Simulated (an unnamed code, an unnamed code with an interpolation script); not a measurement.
# G0W0 band structure of Al2ZnSe4 (I-4)

G0W0 gives levels on a mesh alone; what do the bands of Al2ZnSe4 (I-4) look like between the points?

Program: the unnamed code. Level of theory: LDA, Wannier functions and G0W0, plane waves, PAW. Results are calculated unless marked as measured.

**1. Set-up**

The structure is tetragonal, space group I-4 (No. 82). The conventional cell has a = 5.503 Å, b = 5.503 Å, c = 10.900 Å, α = 90.00°, β = 90.00°, γ = 90.00°. Nearest to Al lie 4 Se at 2.38 Å. Nearest to Zn lie 4 Se at 2.44 Å. Nearest to Se lie 2 Al at 2.38 Å and 1 Zn at 2.44 Å. Farther neighbours and most contacts between anions are not listed.

The cell and positions come from the Crystallography Open Database and are kept as given unless a step says otherwise.

**2. LDA bands**

The cheap functional maps the bands first; the places of the edges decide which points the dearer methods must see.

This step: DFT, LDA, plane waves, PAW; PAW set soft_1.

input.yaml

```yaml
crystal:
  lattice:
    - [-2.7515, 2.7515, 5.45]
    - [2.7515, -2.7515, 5.45]
    - [2.7515, 2.7515, -5.45]
  atoms:
    - { symbol: Al, position: [0.75, 0.25, 0.5] }
    - { symbol: Al, position: [0.5, 0.5, 0.0] }
    - { symbol: Zn, position: [0.0, 0.0, 0.0] }
    - { symbol: Se, position: [0.38, 0.39, 0.51] }
    - { symbol: Se, position: [0.61, 0.12, 0.99] }
    - { symbol: Se, position: [0.88, 0.87, 0.49] }
    - { symbol: Se, position: [0.13, 0.62, 0.01] }
kpoints:
  mp_grid: { grid: [4, 4, 4] }
  band_path:
    path:
      - [[0.0, 0.0, 0.0], [0.0, 0.0, 0.5], [0.25, 0.25, 0.25], [0.0, 0.5, 0.0], [0.0, 0.0, 0.0], [0.5, 0.5, -0.5], [0.31372151, 0.68627849, -0.31372151]]
      - [[-0.31372151, 0.31372151, 0.31372151], [0.0, 0.0, 0.0]]
      - [[0.0, 0.0, 0.5], [-0.12744301, 0.12744301, 0.5]]
      - [[0.5, 0.5, -0.12744301], [0.5, 0.5, -0.5]]
    npoints: 10
hamiltonian:
  xc: lda
  pseudopotentials: { kind: paw, paw: { folder: soft_1 }, xc_functional: pbe }
scf:
  occupations: { method: fermi_dirac, width: 0.02 }
  n_extra_bands: 87
output:
  eigenvalues: true
  forces: true
  stress: true
  fatbands: true
  write_density: true
  write_potential: true
  elf: true
  volumetric_format: npy
```

On the command line:

```
$ dft run input.yaml --threads 2 --pin off --max-ram 92160MiB --backend cuda --events-out ev --progress --plain --runs-dir out --devices 1 --max-vram 13GiB
```

Numbers of over 12 decimals in the logs are rounded to 6 here.

Output:

```text
scf.n_extra_bands = 87 over 41 filled bands (N_el = 82.0): the run solves 128 bands
GPUs: using 1 of 1 available (devices: 1).
Engine: dft, x86_64-unknown-linux-gnu
Pseudopotentials: kind: paw
Pseudopotential: Al, paw, valence charge 3, recommended cutoff 420 eV (normal), soft_1/Al.paw
Pseudopotential: Zn, paw, valence charge 12, recommended cutoff 420 eV (normal), soft_1/Zn.paw
Pseudopotential: Se, paw, valence charge 16, recommended cutoff 420 eV (normal), soft_1/Se.paw
Functional definition: SPW92
  exchange = slater_x
  correlation = pw_c
device memory: the entry about to start is reckoned to put 4.4 GiB on a device that reports 43.4 GiB free (of which the cap on the GPU budget leaves the run 13.0 GiB)
GPU FFT provider: cuFFT
GPU libraries: cuBLAS 13.8.2, cuFFT 12.4.0, cuSOLVER 12.3.4
Crystal: 7 atoms, lattice volume = 165.042 Å³
Basis set: ecut = 420 eV, 3219 PW (Γ)
Bands: 128, of which v1, the nominal top of the filled ones, is band 41 counted from 1 (40 counted from 0)
Symmetry: 4 space group operations
Space group: I-4 (ITA 82), of the structure as read, at distance tolerance 5.5e-5 Å
k-points: 14 of 64 (time reversal used)
Non-local potential: Al, projectors of the file, l = 0: 2, l = 1: 2, l = 2: 1
Non-local potential: Zn, projectors of the file, l = 0: 2, l = 1: 2, l = 2: 3, l = 3: 1
Non-local potential: Se, projectors of the file, l = 0: 2, l = 1: 2, l = 2: 3, l = 3: 1
PAW form: soft (Blöchl's): semilocal exchange-correlation on the pseudo side does not see the compensation charge
PAW frozen core: Al, regenerated for the run's functional, and the local potential with it (the file was generated under x = pbe(κ = 0.804, μ = 0.219515), c = pbe(β = 0.066725))
PAW frozen core: Zn, regenerated for the run's functional, and the local potential with it (the file was generated under x = pbe(κ = 0.804, μ = 0.219515), c = pbe(β = 0.066725))
PAW frozen core: Se, regenerated for the run's functional, and the local potential with it (the file was generated under x = pbe(κ = 0.804, μ = 0.219515), c = pbe(β = 0.066725))
PAW one-centre angular grid: Al, 110 points (default); XC on 64 Gauss nodes
PAW one-centre angular grid: Zn, 590 points (default); XC on 64 Gauss nodes
PAW one-centre angular grid: Se, 590 points (default); XC on 64 Gauss nodes
Initial density: superposition of atomic densities (chi_scale 0.1, normalization cell, long waves kept (reshape's long-wave potential 0.04 eV rms))
Initial wavefunctions: pseudopotential atomic-orbital guess
GPU buffer pool allocated for 91125 grid points (all kernels)
GPU transforms: local potential and band sums: pruned to the plane-wave sphere, on 45×45×45
Functional: x = slater, c = lda
SCF iter   1: F=—  HF=-25811.730628 eV  |F-HF|=—  |Δ(HF+E_count)|=         —  Δρ=4.90e-2  dr2=3.13e0  ethr=3.10e-3  ⟨swp⟩=6.0  Hψ=8832  notcnv=0  defer=634
preconditioner: auto → Resta (q_TF=auto, 2.428 Å⁻¹)  ε∞=1.5  [insulator: Δε(μ)=2.189 eV  Ē_g=25.502 eV  σ=0.020 eV  W_gap=1.00  n_scr=36 (ndim 8)  ℏωp=18.7 eV  f_vac=0.001  D(μ)=0.00/eV (n_scr^D=0)  ε∞_Penn≈1.5]
SCF iter   2: F=—  HF=-25810.849049 eV  |F-HF|=—  |Δ(HF+E_count)|=   8.82e-1  Δρ=1.77e-2  dr2=3.84e-1  ethr=3.10e-3  ⟨swp⟩=2.0  Hψ=2398  notcnv=0  defer=1129
SCF iter   3: F=—  HF=-25810.700310 eV  |F-HF|=—  |Δ(HF+E_count)|=   1.49e-1  Δρ=9.12e-3  dr2=1.21e-1  ethr=4.68e-4  ⟨swp⟩=2.0  Hψ=988  notcnv=0  defer=1130
SCF iter   4: F=—  HF=-25810.675335 eV  |F-HF|=—  |Δ(HF+E_count)|=   2.50e-2  Δρ=3.43e-3  dr2=1.28e-2  ethr=1.47e-4  ⟨swp⟩=2.0  Hψ=2388  notcnv=0  defer=1130
SCF iter   5: F=—  HF=-25810.674364 eV  |F-HF|=—  |Δ(HF+E_count)|=   9.71e-4  Δρ=4.61e-4  dr2=7.69e-4  ethr=1.56e-5  ⟨swp⟩=2.0  Hψ=988  notcnv=0  defer=1130
SCF iter   6: F=—  HF=-25810.674196 eV  |F-HF|=—  |Δ(HF+E_count)|=   1.68e-4  Δρ=1.82e-4  dr2=3.89e-5  ethr=9.38e-7  ⟨swp⟩=2.0  Hψ=850  notcnv=0  defer=1130
SCF iter   7: F=—  HF=-25810.674156 eV  |F-HF|=—  |Δ(HF+E_count)|=   4.05e-5  Δρ=3.97e-5  dr2=2.60e-6  ethr=4.75e-8  ⟨swp⟩=2.0  Hψ=900  notcnv=0  defer=1130
SCF iter   8: F=—  HF=-25810.674157 eV  |F-HF|=—  |Δ(HF+E_count)|=   8.48e-7  Δρ=1.20e-5  dr2=1.43e-7  ethr=3.17e-9  ⟨swp⟩=2.0  Hψ=1118  notcnv=0  defer=1130
SCF iter   9: F=-25810.674157 eV  HF=-25810.674157 eV  |F-HF|=7.61e-9  |Δ(HF+E_count)|=   5.17e-8  Δρ=2.22e-6  dr2=6.79e-9  ethr=1.22e-10  ⟨swp⟩=19.3  Hψ=17778  notcnv=0
SCF 1 converged in 9 iterations: F = -25810.674157 eV  dr2 = 6.79e-9
[...]
device memory: the entry about to start is reckoned to put 3.6 GiB on a device that reports 46.6 GiB free (of which the cap on the GPU budget leaves the run 13.0 GiB)
NSCF: frozen V_eff on 94 k-points
SCF converged after 9 iterations
Free energy (F): -25810.674157 eV
Harris-Foulkes:  -25810.674157 eV  (|F-HF|=7.61e-9)
Internal energy: -25810.674157 eV  (E = F + TS)
E sigma→0 (E₀):  -25810.674157 eV
Fermi energy:    6.476282 eV
--- Per-component energies (eV) ---
  E_band       = -1641.396730
  E_kinetic    = 642.152720
  E_local      = -13822.666218  (includes V_loc(G=0)·N_el)
  E_nonlocal   = -558.859379
  E_hartree    = 6890.159740
  E_xc         = -492.887120
  E_vxc        = -474.587645  (∫ρ·V_xc dr)
  E_paw        = -10899.062989  (= ΣΔE_a)
  E_vpaw       = -1207.752084  (= ΣTr[D̂ρ^β])
  E_aug_tail   = -0.001721  (compensation charges beyond the density's cutoff)
  E_ewald      = -7580.047207
  E_core_change = 10.538016  (= ΣΔE_core)
  E_smearing   = -0.000000  (= −TS)
  E_closure    = -0.000000  (closes the sum)
  Σ components = -25810.674157   (vs F -25810.674157, Δ=0.00e0)
--- Forces (eV/Å), atoms counted from 1 ---
  atom   1  Al    -0.00000000    -0.00000000     0.00000000
  atom   2  Al     0.00000000     0.00000000     0.00000000
  atom   3  Zn     0.00000000    -0.00000000     0.00000000
  atom   4  Se     0.05921501    -0.27253409     0.11331898
  atom   5  Se    -0.27253409    -0.05921501    -0.11331898
  atom   6  Se    -0.05921501     0.27253409     0.11331898
  atom   7  Se     0.27253409     0.05921501    -0.11331898
  max |Σ_I F_I| component: 5.55e-17 eV/Å
--- Stress (GPa, compression-positive) ---
       -0.290161      -0.000000      -0.000000
        0.000000      -0.290161      -0.000000
       -0.000000      -0.000000      -0.669998
  P = ⅓ Tr σ = -0.4168 GPa (-4.168 kbar)
--- Band table (eV; the first three rows and the last of 14) ---
  k-point 0: bands = [... 37 lower, 3.7434, 5.3274, 5.3703, 5.3703, 7.5571, 8.0642, 9.2060, 10.5166, ... 83 higher]
  k-point 1: bands = [... 37 lower, 4.0545, 4.3265, 4.7418, 5.3462, 8.6760, 9.2543, 9.7175, 10.4813, ... 83 higher]
  k-point 2: bands = [... 37 lower, 4.4424, 4.9363, 5.0476, 5.3251, 8.0335, 8.9325, 9.5517, 10.6623, ... 83 higher]
  k-point 13: bands = [... 37 lower, 4.0266, 4.0266, 4.7902, 4.7902, 8.0776, 8.0776, 8.4076, 8.8524, ... 83 higher]
```

Elapsed: 17 s, on 1 × NVIDIA H100 80GB HBM3 (shared by 6 runs) with 2 threads of AMD EPYC 7R13 (Zen 3), shared host; peak memory 1.1 GiB.

Numbers from this step:

| Quantity | Value |
| --- | --- |
| pressure | -0.4168 GPa |
| filled bands | 41 |
| gap | 2.187 eV |
| valence top at | Γ |
| conduction bottom at | Γ |
| least direct gap | 2.187 eV |

The gap is direct, at Γ.

ELF in the ac plane of the conventional cell at fractional y = 0.000, with atoms of Al and Zn within 0.2 Å of it. It is the smooth field of the valence electrons, not physical close to the nuclei.

Values, 24 rows by 15 columns, each cell a mean:
```
0.01 0.06 0.16 0.21 0.19 0.11 0.05 0.03 0.04 0.08 0.16 0.21 0.18 0.11 0.02
0.12 0.16 0.23 0.36 0.38 0.28 0.15 0.08 0.11 0.22 0.35 0.38 0.29 0.19 0.14
0.17 0.22 0.36 0.48 0.52 0.46 0.32 0.21 0.26 0.41 0.51 0.51 0.42 0.27 0.18
0.10 0.18 0.31 0.45 0.55 0.59 0.49 0.34 0.41 0.57 0.58 0.50 0.38 0.23 0.12
0.03 0.07 0.16 0.29 0.46 0.54 0.35 0.14 0.23 0.49 0.52 0.36 0.21 0.11 0.05
0.02 0.03 0.08 0.17 0.31 0.29 0.08 0.22 0.08 0.19 0.34 0.23 0.11 0.05 0.02
0.03 0.06 0.13 0.25 0.41 0.42 0.17 0.13 0.11 0.32 0.45 0.32 0.18 0.08 0.04
0.07 0.15 0.29 0.44 0.59 0.65 0.49 0.26 0.37 0.62 0.64 0.51 0.36 0.21 0.09
0.19 0.32 0.48 0.56 0.61 0.60 0.48 0.33 0.40 0.56 0.62 0.59 0.52 0.40 0.23
0.31 0.51 0.64 0.63 0.56 0.45 0.28 0.16 0.21 0.38 0.52 0.60 0.65 0.59 0.38
0.14 0.40 0.63 0.58 0.43 0.27 0.13 0.06 0.09 0.20 0.35 0.52 0.63 0.54 0.22
0.27 0.10 0.34 0.36 0.21 0.10 0.04 0.02 0.03 0.07 0.15 0.30 0.39 0.20 0.09
0.11 0.16 0.39 0.37 0.21 0.10 0.04 0.02 0.03 0.07 0.15 0.30 0.42 0.28 0.08
0.24 0.48 0.63 0.57 0.45 0.29 0.12 0.03 0.06 0.21 0.39 0.52 0.62 0.58 0.32
0.30 0.46 0.62 0.67 0.66 0.53 0.23 0.06 0.12 0.41 0.62 0.67 0.65 0.54 0.35
0.14 0.28 0.51 0.66 0.70 0.58 0.25 0.06 0.13 0.45 0.67 0.69 0.59 0.39 0.19
0.05 0.13 0.29 0.42 0.45 0.34 0.14 0.04 0.07 0.25 0.42 0.45 0.36 0.20 0.07
0.02 0.04 0.08 0.11 0.11 0.08 0.04 0.02 0.03 0.06 0.10 0.12 0.10 0.06 0.03
0.02 0.04 0.08 0.12 0.14 0.12 0.06 0.03 0.04 0.09 0.14 0.14 0.10 0.05 0.02
0.05 0.11 0.26 0.41 0.47 0.38 0.17 0.05 0.10 0.29 0.46 0.46 0.33 0.17 0.07
0.13 0.21 0.40 0.58 0.64 0.53 0.24 0.07 0.13 0.41 0.61 0.62 0.49 0.28 0.15
0.16 0.20 0.31 0.47 0.52 0.41 0.18 0.05 0.10 0.31 0.49 0.51 0.39 0.24 0.17
0.08 0.13 0.19 0.26 0.26 0.18 0.07 0.03 0.05 0.13 0.23 0.28 0.22 0.16 0.09
0.00 0.04 0.15 0.17 0.13 0.06 0.03 0.02 0.02 0.04 0.10 0.17 0.17 0.09 0.01
```
Columns run along a (5.5 Å), rows up along c (10.9 Å), edges of the conventional cell, whose origin can differ from the input's. Atoms in or near the plane, at fractional coordinates: Al at (0.50, 0.75), Al at (0.00, 0.50), Zn at (0.00, 0.00).

Valence density in the ac plane of the conventional cell at fractional y = 0.000, with atoms of Al and Zn within 0.2 Å of it. It is the smooth field of the valence electrons, not physical close to the nuclei.

Ten steps, logarithmic in the rise over the least value, from '_' (0 e/Å³) to '@' (27 e/Å³), each cell a mean:
```
%%++::__________________..--##
--::..__________________....::
______________________________
__________..______....________
__________..______....________
______________________________
__________..________..________
________......____....________
______......________....______
__......______________......__
__....__________________....__
______________________________
____..________________________
__......________________....__
____....______________......__
______________________________
______________________________
______________________________
______________________________
______________________________
______________________________
......____________________....
++--..__________________..::==
@@**::__________________..==%%
```
Columns run along a (5.5 Å), rows up along c (10.9 Å), edges of the conventional cell, whose origin can differ from the input's. Atoms in or near the plane, at fractional coordinates: Al at (0.50, 0.75), Al at (0.00, 0.50), Zn at (0.00, 0.00).

[end of part 1 of 3]

[Paths, hosts, dates, memory and timing lines, banners, echoed tables and standing remarks are left out of the program output.]

[Logs are printed without paths, hosts, clocks, repeated set-up lines and the standing remarks that a program may print on its own settings, such as how far it seeks lower states.]

[Runs of the session that timed out or met a known fault of the program may be left out.]

[Hosts, paths, dates, database ids (printed as entryN), source tags and the programs' standing remarks are cut or masked in the printed files.]
